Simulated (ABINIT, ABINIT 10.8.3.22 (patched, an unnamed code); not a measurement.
# Converging GW for Li2HN (R3m) in ABINIT

Aim: raise bands and screening cutoff together for Li2HN (R3m) and follow gap and time.

Calculated with ABINIT 10.8.3.22 (patched build); PBEsol and many-body steps on it, plane waves.

**1. The starting structure**

Symmetry: R3m, No. 160, trigonal system. The conventional cell has a = 3.603 Å, b = 3.603 Å, c = 9.097 Å, α = 90.00°, β = 90.00°, γ = 120.00°. Li has 1 H at 1.76 Å and 3 N at 2.09 Å nearest. Li has 4 N at 2.07 to 2.29 Å and 3 H at 2.08 Å nearest. Nearest to H lie 1 N at 1.03 Å and 4 Li at 1.76 to 2.08 Å. N has 1 H at 1.03 Å and 7 Li at 2.07 to 2.29 Å nearest. Farther neighbours and most contacts between anions are not listed.

The cell and positions are those that the Materials Project relaxed with its own functionals (PBE, PBE+U or r2SCAN), kept fixed.

**2. Empty states on the mesh, 4×4×4 mesh, 91 bands**

This step: ABINIT 10.8.3.22 (patched build); DFT, PBEsol, plane waves, norm-conserving pseudopotentials.

The sums over transitions need many empty states on a uniform mesh; this step solves for them.

Contents of run.abi:

```
acell 3*1.0 Angstrom
rprim 
  1.801550854310 1.040125870694 3.032341226900
  -1.801550854310 1.040125870694 3.032341226900
  0.000000000000 -2.080251741389 3.032341226900
ntypat 3
znucl 3 1 7
natom 4
typat 1 1 2 3
xred 
  0.282210000000 0.282210000000 0.282210000000
  0.747246000000 0.747246000000 0.747246000000
  0.088517000000 0.088517000000 0.088517000000
  0.975026000000 0.975026000000 0.975026000000
pp_dirpath "pseudos"
pseudos "Li.upf, H.upf, N.upf"
ecut 36
ngkpt 4 4 4
nshiftk 1
shiftk 0 0 0
kptopt 1
chksymbreak 0
iscf -2
irdden 1
istwfk *1
nband 91
nbdbuf 8
tolwfr 1e-09
nstep 60
prtvol 0
indata_prefix "in"
outdata_prefix "out"
tmpdata_prefix "tmp"
```

Command:

```
> abinit run.abi > log
```

Numbers of over 12 decimals in the logs are rounded to 6 here.

The log of the run:

```text
.Version 10.8.3.22 of ABINIT. v10.8.2 released Aug 2026.

 Symmetries : space group R3 m (#160); Bravais hR (rhombohedral)
[... echo of the input left out ...]
== DATASET  1 ==================================================================
-   mpi_nproc: 1, omp_nthreads: -1 (-1 if OMP is not activated)

--- !DatasetInfo
iteration_state: {dtset: 1, }
dimensions: {natom: 4, nkpt: 13, mband: 91, nsppol: 1, nspinor: 1, nspden: 1, mpw: 2393, }
cutoff_energies: {ecut:  36.0, pawecutdg:  -1.0, }
[...]
3.38784    3.46328    3.47474    3.47474    3.55878    3.55878    3.56822    3.60286
   3.60286    3.61822    3.61822    3.66678    3.68075    3.68075    3.72990    3.72993
   3.73372    3.75151    3.77851
 prteigrs : prtvol=0 or 1, do not print more k-points.

== END DATASET(S) ==============================================================
================================================================================

 -outvars: echo values of variables after computation  --------
            nband          91
             nkpt          13
          spgroup         160
 [... the other variables as echoed above ...]

 Calculation completed.
```

Wall time 52 s (1 MPI rank of Intel Xeon Platinum 8559C (Emerald Rapids), shared host); peak memory 0.1 GiB.

This step gave:

- gap: 2.408 eV
- k of the valence top: 0, 0, 0
- k of the conduction bottom: 0, 0, 0
- least direct gap: 2.408 eV
- k points computed: 13
- lowest point of the top converged band, above the valence top: 89.4855 eV

On this mesh the gap is 2.408 eV.

The density comes from a self-consistent run that is not shown.

**3. Screening, 4×4×4 mesh, 15 bands, screening to 62.6 eV**

The RPA dielectric matrix is built and inverted for each q.

This step: RPA screening on PBEsol, plane waves, norm-conserving pseudopotentials.

run.abi, as its differences from that of step 2:

```diff
@@ -22,10 +22,11 @@
 chksymbreak 0
-iscf -2
-irdden 1
 istwfk *1
-nband 91
-nbdbuf 8
-tolwfr 1e-09
-nstep 60
-prtvol 0
+occopt 1
+irdwfk 1
+optdriver 3
+nband 15
+ecuteps 2.3
+inclvkb 2
+awtr 1
+symchi 1
 indata_prefix "in"
```

Command:

```
> abinit run.abi > log
```

The log of the run:

```text
.Version 10.8.3.22 of ABINIT. v10.8.2 released Aug 2026.

 Symmetries : space group R3 m (#160); Bravais hR (rhombohedral)
[... echo of the input left out ...]
== DATASET  1 ==================================================================
-   mpi_nproc: 1, omp_nthreads: -1 (-1 if OMP is not activated)

--- !DatasetInfo
iteration_state: {dtset: 1, }
dimensions: {natom: 4, nkpt: 13, mband: 15, nsppol: 1, nspinor: 1, nspden: 1, mpw: 2393, }
cutoff_energies: {ecut:  36.0, pawecutdg:  -1.0, }
electrons: {nelect:   1.20000000E+01, charge:   0.00000000E+00, occopt:   1.00000000E+00, tsmear:   1.00000000E-02, }

 SCREENING: Calculation of the susceptibility and dielectric matrices

 Based on a program developped by R.W. Godby, V. Olevano, G. Onida, and L. Reining.
 Incorporated in ABINIT by V. Olevano, G.-M. Rignanese, and M. Torrent.
.Using double precision arithmetic ; gwpc =  8

[... cell and pseudopotentials left out ...]
--------------------------------------------------------------------------------

 ==== K-mesh for the wavefunctions ====
 Number of points in the irreducible wedge :    13
[... list of points left out ...]
 Together with  6 symmetry operations and time-reversal symmetry
 yields    64 points in the full Brillouin Zone.

 ==== Q-mesh for the screening function ====
 Number of points in the irreducible wedge :    13
[... list of points left out ...]
 Together with  6 symmetry operations and time-reversal symmetry
 yields    64 points in the full Brillouin Zone.

 setmesh: FFT mesh size selected  =    24x   24x   24
          total number of points  =        13824

 vcoul_init : cutoff-mode = AUXILIARY_FUNCTION
 q-points for optical limit:   1
     1)      0.000010    0.000020    0.000030

- screening: taking advantage of time-reversal symmetry
- Maximum band index for partially occupied states nbvw = 6
- Remaining bands to be divided among processors   nbcw = 9
- Number of bands treated by each node ~9

 Number of electrons calculated from density =   12.0000; Expected =   12.0000
 average of density, n =  0.052158
 r_s =    1.6603
 omega_plasma =   22.0301 [eV]

 calculating chi0 at frequencies [eV] :
  1    0.000000E+00    0.000000E+00
  2    0.000000E+00    2.203013E+01

--------------------------------------------------------------------------------
  q-point number  1        q = ( 0.000000, 0.000000, 0.000000) [r.l.u.]
--------------------------------------------------------------------------------
[... chi0 elements left out ...]
 For q-point:  0.000010 0.000020 0.000030
  dielectric constant =   3.6546
  dielectric constant without local fields =   4.0755

  Average fulfillment of the sum rule on Im[epsilon] for q-point    1 :     17.94  [%]
[... wings left out ...]
  q-point number  2        q = ( 0.250000, 0.000000, 0.000000) [r.l.u.]
--------------------------------------------------------------------------------
[... chi0 elements left out ...]
  Average fulfillment of the sum rule on Im[epsilon] for q-point    2 :     41.95  [%]

 [... 11 further q-points ...]
```

Wall time 5 s (1 MPI rank); peak memory 0.14 GiB.

Numbers from this step:

```
ε∞ with local fields, on this mesh, along the program's q direction : 3.655
the same without local fields                                       : 4.075
plasma frequency                                                    : 22.03 eV
plane waves in the screening matrix                                 : 33
```

Local fields lower ε∞ by 10 %. On a Γ-centred mesh this coarse the value itself is usually too large, while a short band sum pulls it down.

**4. 15 bands, 62.6 eV**

The self-energy is evaluated for the states that the input lists, and the levels follow from it, in one-shot runs by the linearised quasiparticle equation.

This step: G0W0 on PBEsol, plane waves, norm-conserving pseudopotentials.

run.abi, as its differences from that of step 3:

```diff
@@ -25,8 +25,15 @@
 irdwfk 1
-optdriver 3
+optdriver 4
 nband 15
+gwcalctyp 0
+ecutsigx 36
+symsigma 1
+nkptgw 1
+kptgw 
+  0.0000000000 0.0000000000 0.0000000000
+bdgw 
+  5 8
 ecuteps 2.3
-inclvkb 2
-awtr 1
-symchi 1
+irdscr 1
+ppmodel 1
 indata_prefix "in"
```

Command:

```
> abinit run.abi > log
```

The log of the run:

```text
.Version 10.8.3.22 of ABINIT. v10.8.2 released Aug 2026.

 Symmetries : space group R3 m (#160); Bravais hR (rhombohedral)
[... echo of the input left out ...]
== DATASET  1 ==================================================================
-   mpi_nproc: 1, omp_nthreads: -1 (-1 if OMP is not activated)

--- !DatasetInfo
iteration_state: {dtset: 1, }
dimensions: {natom: 4, nkpt: 13, mband: 15, nsppol: 1, nspinor: 1, nspden: 1, mpw: 2393, }
cutoff_energies: {ecut:  36.0, pawecutdg:  -1.0, }
electrons: {nelect:   1.20000000E+01, charge:   0.00000000E+00, occopt:   1.00000000E+00, tsmear:   1.00000000E-02, }

 SIGMA: Calculation of the GW corrections

 Based on a program developped by R.W. Godby, V. Olevano, G. Onida, and L. Reining.
 Incorporated in ABINIT by V. Olevano, G.-M. Rignanese, and M. Torrent.
.Using double precision arithmetic ; gwpc =  8

[... cell and pseudopotentials left out ...]
--------------------------------------------------------------------------------

 ==== K-mesh for the wavefunctions ====
 Number of points in the irreducible wedge :    13
[... list of points left out ...]
 Together with  6 symmetry operations and time-reversal symmetry
 yields    64 points in the full Brillouin Zone.

 ==== Q-mesh for screening function ====
 Number of points in the irreducible wedge :    13
[... list of points left out ...]
 Together with  6 symmetry operations and time-reversal symmetry
 yields    64 points in the full Brillouin Zone.

 vcoul_init : cutoff-mode = AUXILIARY_FUNCTION
 q-points for optical limit:   1
     1)      0.000010    0.000020    0.000030
 setmesh: FFT mesh size selected  =    40x   40x   40
          total number of points  =        64000

 Number of electrons calculated from density =   12.0000; Expected =   12.0000
 average of density, n =  0.052158
 r_s =    1.6603
 omega_plasma =   22.0301 [eV]

 === KS Band Gaps ===
  >>>> For spin  1
   Minimum direct gap =   2.4084 [eV], located at k-point      :   0.0000  0.0000  0.0000
   Fundamental gap    =   2.4084 [eV], Top of valence bands at :   0.0000  0.0000  0.0000
                                       Bottom of conduction at :   0.0000  0.0000  0.0000
 SIGMA fundamental parameters:
 PLASMON POLE MODEL  1
 number of plane-waves for SigmaX                 2373
 number of plane-waves for SigmaC and W             33
 number of plane-waves for wavefunctions          2373
 number of bands                                    15
 number of independent spin polarizations            1
 number of spinorial components                      1
 number of k-points in IBZ                          13
 number of q-points in IBZ                          13
 number of symmetry operations                       6
 number of k-points in BZ                           64
 number of q-points in BZ                           64
 number of frequencies for dSigma/dE                 9
 frequency step for dSigma/dE [eV]                0.25
 number of omega for Sigma on real axis              0
 max omega for Sigma on real axis  [eV]           0.00
 zcut for avoiding poles [eV]                     0.10

 EPSILON^-1 parameters (SCR file):
 dimension of the eps^-1 matrix on file             33
 dimension of the eps^-1 matrix used                33
 number of plane-waves for wavefunctions          2373
 number of bands                                    15
 number of q-points in IBZ                          13
 number of frequencies                               2
 number of real frequencies                          1
 number of imag frequencies                          1

 matrix elements of self-energy operator (all in [eV])

 Perturbative Calculation

--- !SelfEnergy_ee
iteration_state: {dtset: 1, }
kpoint     : [   0.000,    0.000,    0.000, ]
spin       : 1
KS_gap     :    2.408
QP_gap     :    3.880
Delta_QP_KS:    1.471
data: !SigmaeeData |
     Band     E0 <VxcDFT>   SigX SigC(E0)      Z dSigC/dE  Sig(E)    E-E0       E
        5   1.344 -15.942 -19.982   3.824   0.777  -0.288 -16.109  -0.167   1.177
        6   1.344 -15.942 -19.982   3.824   0.777  -0.288 -16.109  -0.167   1.177
        7   3.753 -10.253  -5.816  -2.854   0.824  -0.214  -8.949   1.304   5.057
        8   8.129  -9.332  -4.079  -3.008   0.828  -0.207  -7.473   1.859   9.987

== END DATASET(S) ==============================================================
================================================================================

 -outvars: echo values of variables after computation  --------
           etotal      0.0000000000E+00
            nband          15
             nkpt          13
          spgroup         160
 [... the other variables as echoed above ...]

 Calculation completed.
```

Run time: 1.8 s. Hardware: 1 MPI rank; peak memory 0.16 GiB.

This step gave:

* G0W0 gap on the points computed: 3.880 eV
* starting gap on the mesh: 2.408 eV
* k of the valence top: 0, 0, 0
* k of the conduction bottom: 0, 0, 0
* Z at the valence top: 0.777
* Z at the conduction bottom: 0.824
* least direct G0W0 gap on the computed points: 3.880 eV

The gap on the mesh goes from 2.41 eV to 3.88 eV, a correction of +1.47 eV.

**5. Screening, 4×4×4 mesh, 37 bands, screening to 114.3 eV**

This step: RPA screening on PBEsol, plane waves, norm-conserving pseudopotentials.

run.abi, as its differences from that of step 4:

```diff
@@ -25,15 +25,8 @@
 irdwfk 1
-optdriver 4
-nband 15
-gwcalctyp 0
-ecutsigx 36
-symsigma 1
-nkptgw 1
-kptgw 
-  0.0000000000 0.0000000000 0.0000000000
-bdgw 
-  5 8
-ecuteps 2.3
-irdscr 1
-ppmodel 1
+optdriver 3
+nband 37
+ecuteps 4.2
+inclvkb 2
+awtr 1
+symchi 1
 indata_prefix "in"
```

Command:

```
> abinit run.abi > log
```

The log of the run:

```text
.Version 10.8.3.22 of ABINIT. v10.8.2 released Aug 2026.

 Symmetries : space group R3 m (#160); Bravais hR (rhombohedral)
[... echo of the input left out ...]
== DATASET  1 ==================================================================
-   mpi_nproc: 1, omp_nthreads: -1 (-1 if OMP is not activated)

--- !DatasetInfo
iteration_state: {dtset: 1, }
dimensions: {natom: 4, nkpt: 13, mband: 37, nsppol: 1, nspinor: 1, nspden: 1, mpw: 2393, }
cutoff_energies: {ecut:  36.0, pawecutdg:  -1.0, }
electrons: {nelect:   1.20000000E+01, charge:   0.00000000E+00, occopt:   1.00000000E+00, tsmear:   1.00000000E-02, }

 SCREENING: Calculation of the susceptibility and dielectric matrices

 Based on a program developped by R.W. Godby, V. Olevano, G. Onida, and L. Reining.
 Incorporated in ABINIT by V. Olevano, G.-M. Rignanese, and M. Torrent.
.Using double precision arithmetic ; gwpc =  8

[... cell and pseudopotentials left out ...]
--------------------------------------------------------------------------------

 ==== K-mesh for the wavefunctions ====
 Number of points in the irreducible wedge :    13
[... list of points left out ...]
 Together with  6 symmetry operations and time-reversal symmetry
 yields    64 points in the full Brillouin Zone.

 ==== Q-mesh for the screening function ====
 Number of points in the irreducible wedge :    13
[... list of points left out ...]
 Together with  6 symmetry operations and time-reversal symmetry
 yields    64 points in the full Brillouin Zone.

 setmesh: FFT mesh size selected  =    25x   25x   25
          total number of points  =        15625

 vcoul_init : cutoff-mode = AUXILIARY_FUNCTION
 q-points for optical limit:   1
     1)      0.000010    0.000020    0.000030

- screening: taking advantage of time-reversal symmetry
- Maximum band index for partially occupied states nbvw = 6
- Remaining bands to be divided among processors   nbcw = 31
- Number of bands treated by each node ~31

 Number of electrons calculated from density =   12.0000; Expected =   12.0000
 average of density, n =  0.052158
 r_s =    1.6603
 omega_plasma =   22.0301 [eV]

 calculating chi0 at frequencies [eV] :
  1    0.000000E+00    0.000000E+00
  2    0.000000E+00    2.203013E+01

--------------------------------------------------------------------------------
  q-point number  1        q = ( 0.000000, 0.000000, 0.000000) [r.l.u.]
--------------------------------------------------------------------------------
[... chi0 elements left out ...]
 For q-point:  0.000010 0.000020 0.000030
  dielectric constant =   3.6342
  dielectric constant without local fields =   4.1518

  Average fulfillment of the sum rule on Im[epsilon] for q-point    1 :     50.84  [%]
[... wings left out ...]
  q-point number  2        q = ( 0.250000, 0.000000, 0.000000) [r.l.u.]
--------------------------------------------------------------------------------
[... chi0 elements left out ...]
  Average fulfillment of the sum rule on Im[epsilon] for q-point    2 :     68.56  [%]

 [... 11 further q-points ...]
```

Elapsed: 16 s, on 1 MPI rank; peak memory 0.2 GiB.

This step gave:

```yaml
eps_infinity_with_local_fields_on_this_mesh_along_the_program_s_q_direction: 3.634
the_same_without_local_fields: 4.152
plasma_frequency: 22.03 eV
plane_waves_in_the_screening_matrix: 101
```

(Continued in part 2 of 2.)

[Paths, hosts, dates, memory and timing lines, banners, echoed tables and standing remarks are left out of the program output.]

[Logs are printed without paths, hosts, clocks, repeated set-up lines and the standing remarks that a program may print on its own settings, such as how far it seeks lower states.]

[Runs of the session that timed out or met a known fault of the program may be left out.]

[Hosts, paths, dates, database ids (printed as entryN), source tags and the programs' standing remarks are cut or masked in the printed files.]

[G0W0 gaps are taken among the corrected bands and points alone; a level outside them can change the order at an edge.]

[Where the unnamed code stands beside ABINIT at settings called matched, ABINIT's density can come from a denser mesh and the files from another edition; pairs whose starting gaps differed by over 0.03 eV were left out, so agreement reads better than it is.]
